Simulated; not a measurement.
# Surface bands of Ni(100), 11 layers

Aim: the slab bands of Ni(100), 11 layers, with their weight on the outer layers.

Method: plane-wave DFT, PBE, built-in PAW.

**What experiment says.**

“Anisotropic work function of elemental crystals” (2019, arxiv:1902.07811) quotes from earlier work for Ni (clean (100) face, a compiled value): work function (clean (100) face, a compiled value) 5.17 eV.

## 1. The structure

The cell holds 11 atoms: 11 Ni. Its edges and angles: a = 2.489 Å, b = 2.489 Å, c = 35.600 Å, α = 90.0°, β = 90.0°, γ = 90.0°. Vacuum lies along c.

## 2. Relaxing the slab

The structure is relaxed first, because levels and dipoles at a surface follow the positions of the outer atoms.

input.yaml reads:

```yaml
crystal:
  lattice:
    - [2.4890158698, 0.0, 0.0]
    - [0.0, 2.4890158698, 0.0]
    - [0.0, 0.0, 35.6]
  atoms:
    - { symbol: Ni, position: [0.0, 0.0, 0.2528089888], spin: 0.7 }
    - { symbol: Ni, position: [0.5, 0.5, 0.302247191], spin: 0.7 }
    - { symbol: Ni, position: [0.0, 0.0, 0.3516853933], spin: 0.7 }
    - { symbol: Ni, position: [0.5, 0.5, 0.4011235955], spin: 0.7 }
    - { symbol: Ni, position: [0.0, 0.0, 0.4505617978], spin: 0.7 }
    - { symbol: Ni, position: [0.5, 0.5, 0.5], spin: 0.7 }
    - { symbol: Ni, position: [0.0, 0.0, 0.5494382022], spin: 0.7 }
    - { symbol: Ni, position: [0.5, 0.5, 0.5988764045], spin: 0.7 }
    - { symbol: Ni, position: [0.0, 0.0, 0.6483146067], spin: 0.7 }
    - { symbol: Ni, position: [0.5, 0.5, 0.697752809], spin: 0.7 }
    - { symbol: Ni, position: [0.0, 0.0, 0.7471910112], spin: 0.7 }
magnetization:
  spin_polarized: true
kpoints:
  mp_grid: { grid: [16, 16, 1] }
hamiltonian:
  xc: pbe
scf:
  occupations: { method: fermi_dirac, width: 0.1 }
  convergence: { dr2_threshold: 1.0e-08 }
efield:
  axis: 3
  dipole_correction: true
  ramp_position: 0.97
  ramp_width: 0.06
relax:
  f_tol: 0.01
  max_steps: 60
  constraints: [{ sites: [3, 4, 5, 6, 7] }]
output:
  write_potential: true
  write_density: true
  volumetric_format: npy
```

Launch:

```bash
dft run input.yaml --threads 4 --pin off --max-ram 6144MiB --backend cpu --events-out ev --progress --plain --runs-dir out
```

Numbers of over 12 decimals in the logs are rounded to 6 here.

Output:

```text
Engine: dft, x86_64-unknown-linux-gnu
Pseudopotentials: kind: paw
Pseudopotential: Ni, paw, valence charge 18, recommended cutoff 420 eV (normal), Ni.paw
Functional definition: PBE
  parameter kappa = 0.804
  parameter beta = 0.066725
  exchange = pbe_x(kappa = kappa, mu = beta*pi^2/3)
  correlation = pbe_c(beta = beta)
Crystal: 11 atoms, lattice volume = 220.549 Å³
Basis set: ecut = 420 eV, 4271 PW (Γ), exchange–correlation on 36×36×480 points (8 copies of the dense FFT grid, shifted against one another)
Bands: 124, of which v1, the nominal top of the filled ones, is band 99 counted from 1 (98 counted from 0)
Symmetry: 8 space group operations
k-points: 45 of 256
Non-local potential: Ni, projectors of the file, l = 0: 3, l = 1: 2, l = 2: 3, l = 3: 1
PAW form: soft (Blöchl's): semilocal exchange-correlation on the pseudo side does not see the compensation charge
PAW one-centre angular grid: Ni, 590 points (default); XC on 64 Gauss nodes
Initial density: superposition of atomic densities (neutral atoms: chi_scale 0, normalization atom)
Starting moments: Σ|m| = 7.7 μB on 11 of 11 sites
Initial wavefunctions: pseudopotential atomic-orbital guess
Functional: x = pbe(κ = 0.804, μ = 0.219515), c = pbe(β = 0.066725)
SCF iter   1: F=—  HF=-64225.750773 eV  |F-HF|=—  |Δ(HF+E_count)|=         —  Δρ=4.06e-2 (↑1.43e-2 ↓4.06e-2)  dr2=1.11e1  dr2_m=6.53e-1  M=8.092 μB ∫|m|=8.479 μB  β_m=1.00  ethr=3.10e-3  p=0.000 e·Å  D=6.92e-13 V/Å  ΔV_dip=-0.00 eV  dr2_dipole=2.09e-7  V_vac-E_F(+/−)=7.35/7.35 eV  ⟨swp⟩=7.2  Hψ=46415  notcnv=0  defer=522
Mixer restart at iter 1: flushing history
efield: sawtooth ramp at fractional position 0.9700 (set: `efield.ramp_position`, or a place that a band, a saddle search or an elastic batch's reference lends), width 0.0600; the density the first Hamiltonian is built on has a dipole p = 0.000 e·Å; the dipole correction subtracts the counter field D = 6.92e-13 V/Å, which shifts the + side's vacuum level by -0.00 eV against the − side's; the planar-averaged density in the ramp window peaks in size at 1.9e-5 e/Å³
preconditioner: auto → LDOS  [metal: Δε(μ)=0.002 eV  Ē_g=7.800 eV  σ=0.100 eV  W_gap=0.00  n_scr=74 (ndim 8)  ℏωp=26.2 eV  f_vac=0.425  D(μ)=20.87/eV (n_scr^D=286)]
spin=Collinear: LDOS preconditioning applied to the charge; magnetization (m = ρ↑ − ρ↓) channel mixes plain (no charge-response kernel on spin).
SCF iter   2: F=—  HF=-64226.268979 eV  |F-HF|=—  |Δ(HF+E_count)|=   5.18e-1  Δρ=1.60e-2 (↑1.60e-2 ↓1.25e-2)  dr2=1.37e0  dr2_m=1.39e-2  M=7.913 μB ∫|m|=8.667 μB  β_m=0.30  ethr=3.10e-3  p=0.000 e·Å  D=5.70e-6 V/Å  ΔV_dip=-0.00 eV  dr2_dipole=2.35e-8  V_vac-E_F(+/−)=6.27/6.27 eV  ⟨swp⟩=2.4  Hψ=18393  notcnv=0  defer=781
density mixer auto → msr1: a metal under ldos (density of states about μ 3.93 of a free-electron gas's, 74 screened modes)
SCF iter   3: F=—  HF=-64230.005825 eV  |F-HF|=—  |Δ(HF+E_count)|=    3.74e0  Δρ=8.29e-3 (↑8.29e-3 ↓6.73e-3)  dr2=3.52e-1  dr2_m=9.30e-3  M=7.869 μB ∫|m|=8.658 μB  β_m=0.49  ethr=6.91e-4  p=0.000 e·Å  D=1.21e-6 V/Å  ΔV_dip=-0.00 eV  dr2_dipole=2.02e-9  V_vac-E_F(+/−)=5.86/5.85 eV  ⟨swp⟩=2.3  Hψ=17363  notcnv=0  defer=789
SCF iter   4: F=—  HF=-64234.466316 eV  |F-HF|=—  |Δ(HF+E_count)|=    4.46e0  Δρ=7.03e-3 (↑5.59e-3 ↓7.03e-3)  dr2=2.35e-1  dr2_m=4.13e-3  M=7.640 μB ∫|m|=8.583 μB  β_m=0.75  ethr=1.78e-4  p=0.000 e·Å  D=8.80e-7 V/Å  ΔV_dip=-0.00 eV  dr2_dipole=9.49e-9  V_vac-E_F(+/−)=5.22/5.22 eV  ⟨swp⟩=2.6  Hψ=21579  notcnv=0  defer=844
SCF iter   5: F=—  HF=-64235.526198 eV  |F-HF|=—  |Δ(HF+E_count)|=         —  Δρ=9.84e-3 (↑5.14e-3 ↓9.84e-3)  dr2=3.73e-1  dr2_m=3.99e-2  M=7.142 μB ∫|m|=8.127 μB  β_m=0.75  ethr=1.19e-4  p=-0.000 e·Å  D=-6.05e-6 V/Å  ΔV_dip=0.00 eV  dr2_dipole=2.96e-7  V_vac-E_F(+/−)=5.03/5.03 eV  ⟨swp⟩=2.6  Hψ=21388  notcnv=0  defer=895
SCF iter   6: F=—  HF=-64235.543715 eV  |F-HF|=—  |Δ(HF+E_count)|=   1.75e-2  Δρ=8.18e-3 (↑7.92e-3 ↓8.18e-3)  dr2=3.53e-1  dr2_m=4.69e-3  M=7.066 μB ∫|m|=8.055 μB  β_m=0.59  ethr=1.19e-4  p=0.000 e·Å  D=2.67e-6 V/Å  ΔV_dip=-0.00 eV  dr2_dipole=5.57e-7  V_vac-E_F(+/−)=4.92/4.92 eV  ⟨swp⟩=2.7  Hψ=22495  notcnv=0  defer=947
SCF iter   7: F=—  HF=-64235.483638 eV  |F-HF|=—  |Δ(HF+E_count)|=   6.01e-2  Δρ=3.37e-3 (↑1.66e-3 ↓3.37e-3)  dr2=4.01e-2  dr2_m=4.41e-3  M=7.077 μB ∫|m|=8.055 μB  β_m=0.58  ethr=1.19e-4  p=0.000 e·Å  D=7.36e-7 V/Å  ΔV_dip=-0.00 eV  dr2_dipole=3.74e-9  V_vac-E_F(+/−)=4.95/4.95 eV  ⟨swp⟩=2.3  Hψ=18927  notcnv=0  defer=950
SCF iter   8: F=—  HF=-64235.475643 eV  |F-HF|=—  |Δ(HF+E_count)|=   7.99e-3  Δρ=1.22e-3 (↑8.69e-4 ↓1.22e-3)  dr2=7.19e-3  dr2_m=2.71e-4  M=7.106 μB ∫|m|=8.080 μB  β_m=0.61  ethr=2.02e-5  p=-0.000 e·Å  D=-2.30e-7 V/Å  ΔV_dip=0.00 eV  dr2_dipole=1.12e-9  V_vac-E_F(+/−)=4.93/4.93 eV  ⟨swp⟩=2.0  Hψ=16484  notcnv=0  defer=950
SCF iter   9: F=—  HF=-64235.475924 eV  |F-HF|=—  |Δ(HF+E_count)|=   2.81e-4  Δρ=5.80e-4 (↑4.59e-4 ↓5.80e-4)  dr2=1.83e-3  dr2_m=3.80e-5  M=7.100 μB ∫|m|=8.075 μB  β_m=0.53  ethr=3.63e-6  p=-0.000 e·Å  D=-6.51e-7 V/Å  ΔV_dip=0.00 eV  dr2_dipole=4.86e-9  V_vac-E_F(+/−)=4.92/4.92 eV  ⟨swp⟩=2.0  Hψ=16415  notcnv=0  defer=950
SCF iter  10: F=—  HF=-64235.475714 eV  |F-HF|=—  |Δ(HF+E_count)|=   2.10e-4  Δρ=1.77e-4 (↑1.77e-4 ↓1.59e-4)  dr2=3.21e-4  dr2_m=1.07e-5  M=7.096 μB ∫|m|=8.072 μB  β_m=0.50  ethr=9.24e-7  p=-0.000 e·Å  D=-2.29e-7 V/Å  ΔV_dip=0.00 eV  dr2_dipole=2.16e-11  V_vac-E_F(+/−)=4.92/4.92 eV  ⟨swp⟩=2.1  Hψ=16519  notcnv=0  defer=955
SCF iter  11: F=—  HF=-64235.475609 eV  |F-HF|=—  |Δ(HF+E_count)|=   1.05e-4  Δρ=9.03e-5 (↑8.05e-5 ↓9.03e-5)  dr2=5.05e-5  dr2_m=6.75e-6  M=7.092 μB ∫|m|=8.071 μB  β_m=0.60  ethr=1.62e-7  p=-0.000 e·Å  D=-2.30e-7 V/Å  ΔV_dip=0.00 eV  dr2_dipole=8.81e-11  V_vac-E_F(+/−)=4.91/4.91 eV  ⟨swp⟩=2.0  Hψ=15956  notcnv=0  defer=950
SCF iter  12: F=—  HF=-64235.475683 eV  |F-HF|=—  |Δ(HF+E_count)|=   7.44e-5  Δρ=1.15e-4 (↑2.74e-5 ↓1.15e-4)  dr2=2.41e-5  dr2_m=7.32e-6  M=7.095 μB ∫|m|=8.074 μB  β_m=0.60  ethr=2.55e-8  p=0.000 e·Å  D=7.87e-8 V/Å  ΔV_dip=-0.00 eV  dr2_dipole=1.08e-9  V_vac-E_F(+/−)=4.91/4.91 eV  ⟨swp⟩=2.2  Hψ=17079  notcnv=0  defer=952
SCF iter  13: F=—  HF=-64235.475691 eV  |F-HF|=—  |Δ(HF+E_count)|=   7.33e-6  Δρ=5.58e-5 (↑2.90e-5 ↓5.58e-5)  dr2=8.38e-6  dr2_m=8.17e-7  M=7.096 μB ∫|m|=8.077 μB  β_m=0.55  ethr=1.22e-8  p=-0.000 e·Å  D=-2.43e-7 V/Å  ΔV_dip=0.00 eV  dr2_dipole=4.25e-9  V_vac-E_F(+/−)=4.91/4.91 eV  ⟨swp⟩=2.0  Hψ=15626  notcnv=0  defer=951
[...]
SCF iter   6: F=—  HF=-64235.496998 eV  |F-HF|=—  |Δ(HF+E_count)|=   2.51e-7  Δρ=6.16e-6 (↑6.16e-6 ↓5.73e-6)  dr2=8.55e-8  dr2_m=4.60e-8  M=7.087 μB ∫|m|=8.066 μB  β_m=0.55  ethr=1.22e-10  p=-0.000 e·Å  D=-1.78e-9 V/Å  ΔV_dip=0.00 eV  dr2_dipole=5.73e-14  V_vac-E_F(+/−)=4.90/4.90 eV  ⟨swp⟩=2.4  Hψ=20715  notcnv=0  defer=949
SCF iter   7: F=—  HF=-64235.496998 eV  |F-HF|=—  |Δ(HF+E_count)|=   1.21e-7  Δρ=3.78e-6 (↑2.60e-6 ↓3.78e-6)  dr2=3.45e-7  dr2_m=6.13e-9  M=7.087 μB ∫|m|=8.066 μB  β_m=0.44  ethr=4.32e-11  p=0.000 e·Å  D=4.67e-10 V/Å  ΔV_dip=-0.00 eV  dr2_dipole=6.96e-14  V_vac-E_F(+/−)=4.90/4.90 eV  ⟨swp⟩=2.4  Hψ=20608  notcnv=0  defer=949
SCF iter   8: F=—  HF=-64235.496998 eV  |F-HF|=—  |Δ(HF+E_count)|=   1.71e-8  Δρ=1.53e-6 (↑1.13e-6 ↓1.53e-6)  dr2=1.04e-7  dr2_m=1.87e-9  M=7.087 μB ∫|m|=8.066 μB  β_m=0.45  ethr=4.32e-11  p=0.000 e·Å  D=1.16e-10 V/Å  ΔV_dip=-0.00 eV  dr2_dipole=2.13e-14  V_vac-E_F(+/−)=4.90/4.90 eV  ⟨swp⟩=2.0  Hψ=15052  notcnv=0  defer=949
SCF iter   9: F=—  HF=-64235.496998 eV  |F-HF|=—  |Δ(HF+E_count)|=   5.04e-9  Δρ=1.75e-6 (↑7.28e-7 ↓1.75e-6)  dr2=3.30e-8  dr2_m=1.19e-9  M=7.087 μB ∫|m|=8.066 μB  β_m=0.37  ethr=4.32e-11  p=-0.000 e·Å  D=-6.60e-10 V/Å  ΔV_dip=0.00 eV  dr2_dipole=4.65e-14  V_vac-E_F(+/−)=4.90/4.90 eV  ⟨swp⟩=1.1  Hψ=11165  notcnv=0  defer=949
SCF iter  10: F=—  HF=-64235.496998 eV  |F-HF|=—  |Δ(HF+E_count)|=   2.87e-9  Δρ=8.48e-7 (↑5.39e-7 ↓8.48e-7)  dr2=4.87e-9  dr2_m=6.65e-10  M=7.087 μB ∫|m|=8.066 μB  β_m=0.69  ethr=1.67e-11  p=-0.000 e·Å  D=-5.88e-10 V/Å  ΔV_dip=0.00 eV  dr2_dipole=4.68e-15  V_vac-E_F(+/−)=4.90/4.90 eV  ⟨swp⟩=1.6  Hψ=12543  notcnv=0  defer=949
SCF iter  11: F=—  HF=-64235.496998 eV  |F-HF|=—  |Δ(HF+E_count)|=   4.76e-9  Δρ=4.50e-7 (↑4.00e-7 ↓4.50e-7)  dr2=5.82e-9  dr2_m=4.64e-11  M=7.087 μB ∫|m|=8.066 μB  β_m=0.52  ethr=2.46e-12  p=0.000 e·Å  D=4.05e-10 V/Å  ΔV_dip=-0.00 eV  dr2_dipole=5.74e-18  V_vac-E_F(+/−)=4.90/4.90 eV  ⟨swp⟩=2.2  Hψ=16258  notcnv=0  defer=949
SCF iter  12: F=—  HF=-64235.496998 eV  |F-HF|=—  |Δ(HF+E_count)|=  2.55e-10  Δρ=2.87e-7 (↑2.87e-7 ↓2.25e-7)  dr2=2.53e-9  dr2_m=1.55e-11  M=7.087 μB ∫|m|=8.066 μB  β_m=0.40  ethr=2.46e-12  p=0.000 e·Å  D=3.46e-10 V/Å  ΔV_dip=-0.00 eV  dr2_dipole=5.55e-16  V_vac-E_F(+/−)=4.90/4.90 eV  ⟨swp⟩=2.1  Hψ=14861  notcnv=0  defer=949
SCF iter  13: F=—  HF=-64235.496998 eV  |F-HF|=—  |Δ(HF+E_count)|=  1.16e-10  Δρ=1.73e-6 (↑3.27e-7 ↓1.73e-6)  dr2=4.92e-8  dr2_m=1.08e-9  M=7.087 μB ∫|m|=8.066 μB  β_m=0.44  ethr=1.28e-12  p=0.000 e·Å  D=1.91e-10 V/Å  ΔV_dip=-0.00 eV  dr2_dipole=2.79e-14  V_vac-E_F(+/−)=4.90/4.90 eV  ⟨swp⟩=1.2  Hψ=11764  notcnv=0  defer=949
SCF iter  14: F=-64235.496998 eV  HF=-64235.496998 eV  |F-HF|=2.47e-10  |Δ(HF+E_count)|=    0.00e0  Δρ=1.41e-7 (↑6.62e-8 ↓1.41e-7)  dr2=7.01e-11  dr2_m=8.56e-12  M=7.087 μB ∫|m|=8.066 μB  ethr=1.28e-12  p=0.000 e·Å  D=3.89e-11 V/Å  ΔV_dip=-0.00 eV  dr2_dipole=9.33e-18  V_vac-E_F(+/−)=4.90/4.90 eV  ⟨swp⟩=6.1  Hψ=59130  notcnv=0
SCF 4 converged in 14 iterations: F = -64235.496998 eV  dr2 = 7.01e-11
relax step   4: F+E_penalty+E_count = -64235.49699817 eV  Δ(F+E_penalty+E_count) = -3.605e-5 eV  max|allowed force component| = 5.842e-5 eV/Å  Δτ_max = 0.0018 Å  (14 SCF iters, accepted)
NSCF: frozen V_eff on 45 k-points
the band table was solved once a step of the walk had ended and its energy, with any forces and stress, was formed, with the checks that follow a solve (53729 applications of the Hamiltonian). They found nothing against the state; the energy, forces and stress were not computed again (output.eigenvalues in the input reference)
WARN: The output density's exchange-correlation potential varies sharply where the density is thin. Do not read a vacuum level from v_tot or v_xc, or from such a field of the output density. On a cell that repeats whose density bears no net charge and no dipole along the vacuum's axis use v_es (v_loc + v_h of the components); under efield.dipole_correction with no amplitude use v_es + v_field, which holds any externa [...]
SCF converged after 14 iterations
Magnetization: 7.0872 μB (102.5436 up, 95.4564 down)
Absolute magnetization: 8.0744 μB (∫|ρ↑−ρ↓|, with the PAW one-centre terms)
Spin contamination: 0.0872 ħ² per cell (⟨S²⟩ above its minimum at these occupations)
Per-site moments (μB) at R_I (Å): [(0.759467, 1.008479), (0.682603, 1.008479), (0.666636, 1.026719), (0.654059, 1.026719), (0.662089, 1.026719), (0.660162, 1.026719), (0.662089, 1.026719), (0.654059, 1.026719), (0.666636, 1.026719), (0.682603, 1.008479), (0.759467, 1.008479)]
Free energy (F): -64235.496998 eV
Harris-Foulkes:  -64235.496998 eV  (|F-HF|=2.47e-10)
Internal energy: -64234.891235 eV  (E = F + TS)
E sigma→0 (E₀):  -64235.194117 eV
Entropy (-TS):   -0.605763 eV (-55.069 meV/atom)
Fermi energy:    7.663393 eV
Dipole field:    D = 0.000000 V/Å  (p = 0.000000 e·Å, saw-weighted, corrected)
Work function:   Φ+ = 4.9037 eV   Φ− = 4.9038 eV
Levels:          The Fermi level and band energies are counted from a zero that moves with the ramp; work functions are not
--- Per-component energies (eV) ---
  E_band       = -5194.258459
  E_kinetic    = 3100.828934
  E_local      = -752913.505812  (includes V_loc(G=0)·N_el)
  E_nonlocal   = 6999.468524
  E_hartree    = 372302.211237
  E_xc         = -929.093986
  E_vxc        = -1197.729232  (∫ρ·V_xc dr)
  E_paw        = -17932.722709  (= ΣΔE_a)
  E_vpaw       = -5787.755706  (= ΣTr[D̂ρ^β])
  E_aug_tail   = 0.006140  (compensation charges beyond the density's cutoff)
  E_efield     = 0.000000  (sawtooth field / dipole correction)
  E_vefield    = -0.000000  (∫n·V_field dr)
  E_ewald      = 325137.916436
  E_smearing   = -0.605763  (= −TS)
  E_closure    = 0.000000  (closes the sum)
  Σ components = -64235.496998   (vs F -64235.496998, Δ=0.00e0)
--- Forces (eV/Å), atoms counted from 1 ---
  atom   1  Ni     0.00000000     0.00000000     0.00001756
  atom   2  Ni     0.00000000     0.00000000     0.00000535
  atom   3  Ni    -0.00000000     0.00000000    -0.00005821
  atom   4  Ni    -0.00000000     0.00000000    -0.00497276
  atom   5  Ni    -0.00000000     0.00000000     0.00283165
  atom   6  Ni    -0.00000000     0.00000000    -0.00000000
  atom   7  Ni    -0.00000000     0.00000000    -0.00283164
  atom   8  Ni    -0.00000000     0.00000000     0.00497300
  atom   9  Ni    -0.00000000     0.00000000     0.00005842
  atom  10  Ni    -0.00000000     0.00000000    -0.00000567
  atom  11  Ni    -0.00000000     0.00000000    -0.00001771
  max |Σ_I F_I| component: 6.29e-9 eV/Å
--- Band table (eV; the first three rows and the last of 90) ---
  k-point 0 ↑: bands = [... 95 lower, 6.7860, 6.8951, 6.9400, 6.9400, 6.9826, 7.0436, 7.0860, 7.0918, ... 21 higher]
  k-point 1 ↑: bands = [... 95 lower, 6.7899, 6.8737, 6.8904, 6.9091, 6.9210, 6.9972, 7.0135, 7.0165, ... 21 higher]
  k-point 2 ↑: bands = [... 95 lower, 6.7060, 6.7184, 6.8418, 6.8572, 6.8684, 6.9515, 6.9811, 7.0588, ... 21 higher]
  k-point 44 ↓: bands = [... 95 lower, 8.0866, 8.0866, 8.3073, 8.3073, 10.2703, 10.2703, 10.9808, 10.9808, ... 21 higher]
--- Relaxed structure (4 steps of the walk, 4 accepted, 0 SCFs on fresh bases) ---
  F+E_penalty+E_count = -64235.49699817 eV   max|allowed force component| = 5.842e-5 eV/Å
  atoms:
    - { symbol: Ni, position: [0, 0.0, 0.254165] }
    - { symbol: Ni, position: [0.5, 0.5, 0.301830] }
    - { symbol: Ni, position: [0, 0.0, 0.351662] }
    - { symbol: Ni, position: [0.5, 0.5, 0.401124] }
    - { symbol: Ni, position: [0.0, 0.0, 0.450562] }
    - { symbol: Ni, position: [0.5, 0.5, 0.500000] }
    - { symbol: Ni, position: [0.0, 0.0, 0.549438] }
    - { symbol: Ni, position: [0.5, 0.5, 0.598876] }
    - { symbol: Ni, position: [0, 0.0, 0.648338] }
    - { symbol: Ni, position: [0.5, 0.5, 0.698170] }
    - { symbol: Ni, position: [0, 0.0, 0.745835] }
```

Elapsed: 5.1 min, on 4 threads of Intel Xeon 6975P-C (Granite Rapids), shared host; peak memory 2.2 GiB.

The steps of the relaxation:

```
step  energy less that of the first step (eV)  largest force component (eV/Å)
   1                                   0.0000                          0.3583
   2                                  -0.0125                          0.2428
   3                                  -0.0213                          0.0158
   4                                  -0.0213                          0.0001
```

Forces are held to the 8 operations that the run works with; a distortion that breaks them can't arise in this run.

The atoms that moved most (Å):

```
atom     dx     dy      dz  length
 Ni1  0.000  0.000   0.048   0.048
Ni11  0.000  0.000  -0.048   0.048
Ni10  0.000  0.000   0.015   0.015
 Ni2  0.000  0.000  -0.015   0.015
```

Numbers from this step:

```yaml
energy_at_zero_smearing: -64235.1941 eV
total_moment: 7.087 μB
work_function_upper_face: 4.904 eV
```

Site moment by atom:

```
atom  site moment (μB)
 Ni1             0.759
 Ni2             0.683
 Ni3             0.667
 Ni4             0.654
 Ni5             0.662
 Ni6             0.660
 Ni7             0.662
 Ni8             0.654
 Ni9             0.667
Ni10             0.683
Ni11             0.759
```

The relaxation took 4 steps and lowered the energy by 0.021 eV; the largest force on the free atoms ends at 5.8e-5 eV/Å.

The work function of the upper face is 4.90 eV.

(Continued in part 2 of 3.)

[Logs are printed without paths, hosts, clocks, repeated set-up lines and the standing remarks that a program may print on its own settings, such as how far it seeks lower states.]

[Hosts, paths, dates, database ids (printed as entryN), source tags and the programs' standing remarks are cut or masked in the printed files.]

[Maps of the electrostatic potential energy from the program leave out the sawtooth potential of an applied field or a dipole correction, so their vacuum need not be flat; planar profiles and work functions include it.]
